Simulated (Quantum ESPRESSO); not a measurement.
**Grüneisen parameters and expansion of AlAs (F-43m)**

Wanted: mode Grüneisen parameters of AlAs and a free-energy fit over volumes.

Measurements to reproduce:
- heat capacity C_P per formula unit 45.8 J/mol/K and bulk modulus 77 GPa near room temperature (given in “High-Throughput Prediction of Finite-Temperature Properties using the Quasi-Harmonic Approximation”, 2016, arXiv:1603.06924)

Calculated with Quantum ESPRESSO 7.5; DFT LDA, scalar-relativistic, plane waves, GBRV ultrasoft pseudopotentials.

## Step 1: The structure

Symmetry: F-43m, No. 216, cubic system. The conventional cell has a = 5.661 Å, b = 5.661 Å, c = 5.661 Å, α = 90.00°, β = 90.00°, γ = 90.00°. Nearest to Al lie 4 As at 2.45 Å. Nearest to As lie 4 Al at 2.45 Å. Farther neighbours are not listed.

## Step 2: Probe on a coarse mesh

Before spending time, one coarse run tells the gap and the pressure of the starting cell.

probe.in reads:

```
&control
   calculation = 'scf'
   prefix = 'x'
   outdir = './tmp'
   pseudo_dir = './pseudo'
   tprnfor = .true.
   tstress = .true.
   verbosity = 'high'
/
&system
   ibrav = 0
   nat = 2
   ntyp = 2
   ecutwfc = 40.0
   ecutrho = 240.0
   occupations = 'smearing'
   smearing = 'gaussian'
   degauss = 0.01
/
&electrons
   conv_thr = 1.0d-07
   mixing_beta = 0.7
   electron_maxstep = 100
/
ATOMIC_SPECIES
 Al     26.9815  Al.upf
 As     74.9216  As.upf
CELL_PARAMETERS angstrom
     0.000000000    2.830400000    2.830400000
     2.830400000    0.000000000    2.830400000
     2.830400000    2.830400000    0.000000000
ATOMIC_POSITIONS crystal
 Al     0.000000000   0.000000000   0.000000000
 As     0.250000000   0.250000000   0.250000000
K_POINTS automatic
 6 6 6 0 0 0
```

Launch:

```
OMP_NUM_THREADS=1 mpirun -n 8 pw.x -nk 8 -in probe.in > probe.out
```

What it wrote:

```text
Program PWSCF v.7.5

     This program is part of the open-source Quantum ESPRESSO suite
     for quantum simulation of materials; please cite
         "P. Giannozzi et al., J. Phys.:Condens. Matter 21 395502 (2009);
         "P. Giannozzi et al., J. Phys.:Condens. Matter 29 465901 (2017);
         "P. Giannozzi et al., J. Chem. Phys. 152 154105 (2020);
     in publications or presentations arising from this work. More details at

     Message from routine setup:
     using ibrav=0 with symmetry is DISCOURAGED, use correct ibrav instead

     G-vector sticks info
     --------------------
     sticks:   dense  smooth     PW     G-vecs:    dense   smooth      PW
     Sum         955     637    199                19195    10417    1837

     Using Slab Decomposition

     bravais-lattice index     =            0
     lattice parameter (alat)  =       7.5642  a.u.
     unit-cell volume          =     306.0343 (a.u.)^3
     number of atoms/cell      =            2
     number of atomic types    =            2
     number of electrons       =         8.00
     number of Kohn-Sham states=            8
     kinetic-energy cutoff     =      40.0000  Ry
     charge density cutoff     =     240.0000  Ry
     scf convergence threshold =      1.0E-07
     mixing beta               =       0.7000
     number of iterations used =            8  plain     mixing
     Exchange-correlation= SLA  PZ   NOGX NOGC
                           (   1   1   0   0   0   0   0)

     celldm(1)=   7.564177  celldm(2)=   0.000000  celldm(3)=   0.000000
     celldm(4)=   0.000000  celldm(5)=   0.000000  celldm(6)=   0.000000

     crystal axes: (cart. coord. in units of alat)
               a(1) = (   0.000000   0.707107   0.707107 )
               a(2) = (   0.707107   0.000000   0.707107 )
               a(3) = (   0.707107   0.707107   0.000000 )

     reciprocal axes: (cart. coord. in units 2 pi/alat)
               b(1) = ( -0.707107  0.707107  0.707107 )
               b(2) = (  0.707107 -0.707107  0.707107 )
               b(3) = (  0.707107  0.707107 -0.707107 )

     PseudoPot. # 1 for Al read from file:
     ./pseudo/Al.upf
     Pseudo is Ultrasoft + core correction, Zval =  3.0
     Using radial grid of  893 points,  3 beta functions with:
                l(1) =   0
                l(2) =   1
                l(3) =   2
     Q(r) pseudized with  8 coefficients,  rinner =    0.900   0.900   0.900
                                                       0.900   0.900

     PseudoPot. # 2 for As read from file:
     ./pseudo/As.upf
     Pseudo is Ultrasoft + core correction, Zval =  5.0
     Using radial grid of  875 points,  6 beta functions with:
                l(1) =   0
                l(2) =   0
                l(3) =   1
                l(4) =   1
                l(5) =   2
                l(6) =   2
     Q(r) pseudized with  8 coefficients,  rinner =    1.300   1.300   1.300
                                                       1.300   1.300

     atomic species   valence    mass     pseudopotential
     Al                3.00    26.98150     Al( 1.00)
     As                5.00    74.92160     As( 1.00)

     24 Sym. Ops. (no inversion) found

                                    s                        frac. trans.

      isym =  1     identity

 cryst.   s( 1) = (     1          0          0      )
                  (     0          1          0      )
                  (     0          0          1      )

 cart.    s( 1) = (  1.0000000 -0.0000000  0.0000000 )
                  ( -0.0000000  1.0000000  0.0000000 )
                  ( -0.0000000  0.0000000  1.0000000 )

      isym =  2     180 deg rotation - cart. axis [0,0,1]

 cryst.   s( 2) = (     0          1         -1      )
                  (     1          0         -1      )
                  (     0          0         -1      )

 cart.    s( 2) = ( -1.0000000  0.0000000  0.0000000 )
                  (  0.0000000 -1.0000000  0.0000000 )
                  (  0.0000000 -0.0000000  1.0000000 )

      isym =  3     180 deg rotation - cart. axis [0,1,0]

 cryst.   s( 3) = (     0         -1          1      )
                  (     0         -1          0      )
                  (     1         -1          0      )

 cart.    s( 3) = ( -1.0000000 -0.0000000 -0.0000000 )
                  (  0.0000000  1.0000000 -0.0000000 )
                  (  0.0000000  0.0000000 -1.0000000 )

      isym =  4     180 deg rotation - cart. axis [1,0,0]

 cryst.   s( 4) = (    -1          0          0      )
                  (    -1          0          1      )
                  (    -1          1          0      )

 cart.    s( 4) = (  1.0000000  0.0000000 -0.0000000 )
                  ( -0.0000000 -1.0000000 -0.0000000 )
                  ( -0.0000000 -0.0000000 -1.0000000 )

      isym =  5     120 deg rotation - cart. axis [-1,-1,-1]

 cryst.   s( 5) = (     0          0          1      )
[...]
cart.    s( 5) = (  0.0000000  1.0000000 -0.0000000 )
[...]
isym =  6     120 deg rotation - cart. axis [-1,1,1]

 cryst.   s( 6) = (     1         -1          0      )
[...]
cart.    s( 6) = ( -0.0000000 -1.0000000 -0.0000000 )
[...]
isym =  7     120 deg rotation - cart. axis [1,1,-1]

 cryst.   s( 7) = (    -1          1          0      )
[...]
cart.    s( 7) = ( -0.0000000  1.0000000  0.0000000 )
[...]
isym =  8     120 deg rotation - cart. axis [1,-1,1]

 cryst.   s( 8) = (     0          0         -1      )
[...]
cart.    s( 8) = (  0.0000000 -1.0000000  0.0000000 )
[...]
isym =  9     120 deg rotation - cart. axis [1,1,1]

 cryst.   s( 9) = (     0          1          0      )
[...]
cart.    s( 9) = ( -0.0000000  0.0000000  1.0000000 )
[...]
isym = 10     120 deg rotation - cart. axis [-1,1,-1]

 cryst.   s(10) = (    -1          0          1      )
[...]
cart.    s(10) = (  0.0000000 -0.0000000  1.0000000 )
[...]
isym = 11     120 deg rotation - cart. axis [1,-1,-1]

 cryst.   s(11) = (     1          0         -1      )
[...]
cart.    s(11) = (  0.0000000  0.0000000 -1.0000000 )
[...]
isym = 12     120 deg rotation - cart. axis [-1,-1,1]

 cryst.   s(12) = (     0         -1          0      )
[...]
cart.    s(12) = ( -0.0000000 -0.0000000 -1.0000000 )
[...]
occupation numbers
     1.0000   1.0000   1.0000   1.0000   0.0000   0.0000   0.0000   0.0000

          k = 0.1179 0.1179-0.1179 (  1315 PWs)   bands (ev):

    -7.0367   2.4884   4.3669   4.3669   7.2926   9.3002   9.3002   9.7104

     occupation numbers
     1.0000   1.0000   1.0000   1.0000   0.0000   0.0000   0.0000   0.0000

          k = 0.2357 0.2357-0.2357 (  1308 PWs)   bands (ev):

    -6.3597   0.0883   3.9626   3.9626   6.8450   9.4431   9.4431  11.9846

     occupation numbers
     1.0000   1.0000   1.0000   1.0000   0.0000   0.0000   0.0000   0.0000

          k =-0.3536-0.3536 0.3536 (  1308 PWs)   bands (ev):

    -5.8887  -0.9903   3.8000   3.8000   6.6174   9.2626   9.2626  12.2362

     occupation numbers
     1.0000   1.0000   1.0000   1.0000   0.0000   0.0000   0.0000   0.0000

          k = 0.2357 0.0000-0.0000 (  1311 PWs)   bands (ev):

    -6.9464   2.5733   3.8398   3.8398   7.8270   8.4081  10.1941  10.1942

     occupation numbers
     1.0000   1.0000   1.0000   1.0000   0.0000   0.0000   0.0000   0.0000

          k = 0.3536 0.1179-0.1179 (  1315 PWs)   bands (ev):

    -6.3942   0.7368   3.1781   3.3905   7.6164   9.0277  10.1124  10.7955

     occupation numbers
     1.0000   1.0000   1.0000   1.0000   0.0000   0.0000   0.0000   0.0000

          k =-0.2357-0.4714 0.4714 (  1310 PWs)   bands (ev):

    -5.7825  -0.6808   2.4859   3.3565   7.4881   9.3160  10.3643  11.6673

     occupation numbers
     1.0000   1.0000   1.0000   1.0000   0.0000   0.0000   0.0000   0.0000

          k =-0.1179-0.3536 0.3536 (  1315 PWs)   bands (ev):

    -5.9497  -0.3309   2.2789   3.7426   7.7987   9.4061  10.0261  11.9624

     occupation numbers
     1.0000   1.0000   1.0000   1.0000   0.0000   0.0000   0.0000   0.0000

          k = 0.0000-0.2357 0.2357 (  1313 PWs)   bands (ev):

[...]
occupation numbers
[...]
k = 0.4714 0.0000-0.0000 (  1299 PWs)   bands (ev):

[...]
occupation numbers
[...]
k =-0.1179-0.5893 0.5893 (  1300 PWs)   bands (ev):

[...]
occupation numbers
[...]
k =-0.0000-0.4714 0.4714 (  1316 PWs)   bands (ev):

[...]
occupation numbers
[...]
k =-0.7071 0.0000 0.0000 (  1298 PWs)   bands (ev):

    -5.3432  -0.8409   2.4388   2.4388   5.9613   6.8122  14.8265  14.8265

     occupation numbers
     1.0000   1.0000   1.0000   1.0000   0.0000   0.0000   0.0000   0.0000

          k =-0.2357-0.4714 0.7071 (  1300 PWs)   bands (ev):

    -5.8364  -0.0553   1.8765   2.9630   8.2199   9.0719   9.6985  12.4788

     occupation numbers
     1.0000   1.0000   1.0000   1.0000   0.0000   0.0000   0.0000   0.0000

          k =-0.1179-0.3536 0.5893 (  1302 PWs)   bands (ev):

    -5.4781  -0.5361   1.4190   2.5787   8.4881   9.1145  11.2426  11.9611

     occupation numbers
     1.0000   1.0000   1.0000   1.0000   0.0000   0.0000   0.0000   0.0000

          k =-0.7071 0.2357 0.0000 (  1300 PWs)   bands (ev):

    -5.3189  -0.6028   1.6628   1.9063   7.7193   8.6475  11.6666  12.3609

     occupation numbers
     1.0000   1.0000   1.0000   1.0000   0.0000   0.0000   0.0000   0.0000

     the Fermi energy is     5.3143 ev

!    total energy              =     -46.51731152 Ry
     estimated scf accuracy    <          9.5E-09 Ry
     smearing contrib. (-TS)   =      -0.00000000 Ry
     internal energy E=F+TS    =     -46.51731152 Ry

     The total energy is F=E-TS. E is the sum of the following terms:
     one-electron contribution =       4.03387839 Ry
     hartree contribution      =       1.64356488 Ry
     xc contribution           =     -35.37346785 Ry
     ewald contribution        =     -16.82128693 Ry

     convergence has been achieved in   6 iterations

     Forces acting on atoms (cartesian axes, Ry/au):

     atom    1 type  1   force =     0.00000000   -0.00000000    0.00000000
     atom    2 type  2   force =     0.00000000    0.00000000   -0.00000000
     The non-local contrib.  to forces
     atom    1 type  1   force =     0.00000000    0.00000000   -0.00000000
     atom    2 type  2   force =    -0.00000000    0.00000000   -0.00000000
     The ionic contribution  to forces
     atom    1 type  1   force =     0.00000000    0.00000000    0.00000000
     atom    2 type  2   force =     0.00000000   -0.00000000    0.00000000
     The local contribution  to forces
     atom    1 type  1   force =     0.00000000    0.00000000   -0.00000000
     atom    2 type  2   force =    -0.00000000   -0.00000000   -0.00000000
     The core correction contribution to forces
     atom    1 type  1   force =    -0.00000000   -0.00000000    0.00000000
     atom    2 type  2   force =    -0.00000000   -0.00000000   -0.00000000
     The Hubbard contrib.    to forces
     atom    1 type  1   force =     0.00000000    0.00000000    0.00000000
     atom    2 type  2   force =     0.00000000    0.00000000    0.00000000
     The SCF correction term to forces
     atom    1 type  1   force =    -0.00000000   -0.00000000   -0.00000000
     atom    2 type  2   force =     0.00000000   -0.00000000   -0.00000000

     Total force =     0.000000     Total SCF correction =     0.000000

     Computing stress (Cartesian axis) and pressure

          total   stress  (Ry/bohr**3)                   (kbar)     P=       -9.54
  -0.00006484  -0.00000000  -0.00000000           -9.54       -0.00       -0.00
  -0.00000000  -0.00006484   0.00000000           -0.00       -9.54        0.00
  -0.00000000   0.00000000  -0.00006484           -0.00        0.00       -9.54

     kinetic stress (kbar)   1980.91      0.00      0.00
                                0.00   1980.91     -0.00
                                0.00     -0.00   1980.91

     local   stress (kbar)   3956.38      0.00      0.00
                                0.00   3956.38      0.00
                                0.00      0.00   3956.38

     nonloc. stress (kbar)  -2341.98      0.00      0.00
                                0.00  -2341.98     -0.00
                                0.00     -0.00  -2341.98

     hartree stress (kbar)    263.34     -0.00      0.00
                               -0.00    263.34      0.00
                                0.00      0.00    263.34

     exc-cor stress (kbar)  13463.13      0.00      0.00
                                0.00  13463.13      0.00
                                0.00      0.00  13463.13

     corecor stress (kbar) -14636.09      0.00      0.00
                                0.00 -14636.09      0.00
                                0.00      0.00 -14636.09

     ewald   stress (kbar)  -2695.23      0.00      0.00
                                0.00  -2695.23      0.00
                                0.00      0.00  -2695.23

     hubbard stress (kbar)      0.00      0.00      0.00
                                0.00      0.00      0.00
                                0.00      0.00      0.00

     DFT-D   stress (kbar)      0.00      0.00      0.00
[...]
XDM     stress (kbar)      0.00      0.00      0.00
[...]
dft-nl  stress (kbar)      0.00      0.00      0.00
                                0.00      0.00      0.00
                                0.00      0.00      0.00

     TS-vdW  stress (kbar)      0.00      0.00      0.00
                                0.00      0.00      0.00
                                0.00      0.00      0.00

     MDB     stress (kbar)      0.00      0.00      0.00
                                0.00      0.00      0.00
                                0.00      0.00      0.00

     3D-RISM stress (kbar)      0.00      0.00      0.00
                                0.00      0.00      0.00
                                0.00      0.00      0.00

     Writing all to output data dir ./tmp/x.save/ :
     XML data file, charge density, pseudopotentials, collected wavefunctions

   JOB DONE.
```

Wall time 1.4 s (8 MPI ranks of Arm Neoverse V1, shared host).

Numbers from this step:

```
volume per atom   : 22.67 Å³
pressure          : -0.9540 GPa
gap on the k-mesh : 1.327 eV
```

The start is under -0.95 GPa at this level and looks like an insulator or semiconductor on this mesh.

[end of part 1 of 9]

[Logs are printed without paths, hosts, clocks, repeated set-up lines and the standing remarks that a program may print on its own settings, such as how far it seeks lower states.]

[Hosts, paths, dates, database ids (printed as entryN), source tags and the programs' standing remarks are cut or masked in the printed files.]

[A step with changed settings may run another functional than the one named; its input shows which.]

[Of the runs on displaced cells, only some may be shown.]
